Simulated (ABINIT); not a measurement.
Related calculations, starting from BAs (F-43m).

```xyz
2
Lattice="0.0000 2.3885 2.3885 2.3885 0.0000 2.3885 2.3885 2.3885 0.0000" Properties=species:S:1:pos:R:3 pbc="T T T"
B     0.0000    0.0000    0.0000
As    1.1942    1.1942    1.1942
```

The cell and positions come from the Crystallography Open Database and are kept as given unless a step says otherwise.

G0W0 on LDA (6×6×6 mesh, Godby-Needs plasmon pole), bands and screening cutoff raised together. Program: ABINIT 10.8.3.

```csv
run,1000 / bands,G0W0 gap (eV)
"354 bands, screening to 390.5 eV",2.825,1.978
"243 bands, screening to 300.4 eV",4.115,1.961
"111 bands, screening to 170.3 eV",9.009,1.902
"74 bands, screening to 125.2 eV",13.51,1.825
```

Q: Fit the values against 1000 / bands by a straight line and predict the withheld run, 162 bands, screening to 225.3 eV (1000 / bands = 6.173). How good is the prediction?

Least squares: the means are x = 7.366 and y = 1.917 eV; Σ(x − x̄)(y − ȳ) = -1.01 and Σ(x − x̄)² = 71.68, so the slope is -0.01409.

G0W0: 2.020 −0.01409 x eV, with an r.m.s. residual of 0.005 eV. It predicts 1.933 eV; the run gave 1.933 eV, a miss of +0.000 eV, 0 % of the range of the series. The prediction is good.

The intercept estimates the gap at the basis limit on this mesh.

Limits: not at the basis limit; no spin-orbit coupling.

Wall times in the study that this comes from, which may hold more runs than are used here (ABINIT, LDA, BAs, 2 atoms, cutoff 44 Ha), all on 4 MPI ranks of Arm Neoverse V1, shared host:

| run | k-mesh | bands | screening cutoff | frequencies | wall time |
| --- | --- | --- | --- | --- | --- |
| SCF | 8×8×8 | – | – | – | 17 s |
| states at fixed density | 6×6×6 | 516 | – | – | 63 s |
| screening | 6×6×6 | 74 | 4.6 Ha | plasmon pole | 56 s |
| G0W0 self-energy | 6×6×6 | 74 | 4.6 Ha | plasmon pole | 8.4 s |
| screening | 6×6×6 | 111 | 6.3 Ha | plasmon pole | 1.8 min |
| G0W0 self-energy | 6×6×6 | 111 | 6.3 Ha | plasmon pole | 21 s |
| screening | 6×6×6 | 162 | 8.3 Ha | plasmon pole | 4.4 min |
| G0W0 self-energy | 6×6×6 | 162 | 8.3 Ha | plasmon pole | 46 s |
| screening | 6×6×6 | 243 | 11 Ha | plasmon pole | 12 min |
| G0W0 self-energy | 6×6×6 | 243 | 11 Ha | plasmon pole | 3.1 min |
| screening | 6×6×6 | 354 | 14.3 Ha | plasmon pole | 30 min |
| G0W0 self-energy | 6×6×6 | 354 | 14.3 Ha | plasmon pole | 11 min |

Each time is that of one step. Some steps read the files of earlier runs, which need not all be listed here.

[Paths, hosts, dates, memory and timing lines, banners, echoed tables and standing remarks are left out of the program output.]

[Logs are printed without paths, hosts, clocks, repeated set-up lines and the standing remarks that a program may print on its own settings, such as how far it seeks lower states.]

[Runs of the session that timed out or met a known fault of the program may be left out.]

[Hosts, paths, dates, database ids (printed as entryN), source tags and the programs' standing remarks are cut or masked in the printed files.]

[G0W0 gaps are taken among the corrected bands and points alone; a level outside them can change the order at an edge.]

[Where the unnamed code stands beside ABINIT at settings called matched, ABINIT's density can come from a denser mesh and the files from another edition; pairs whose starting gaps differed by over 0.03 eV were left out, so agreement reads better than it is.]
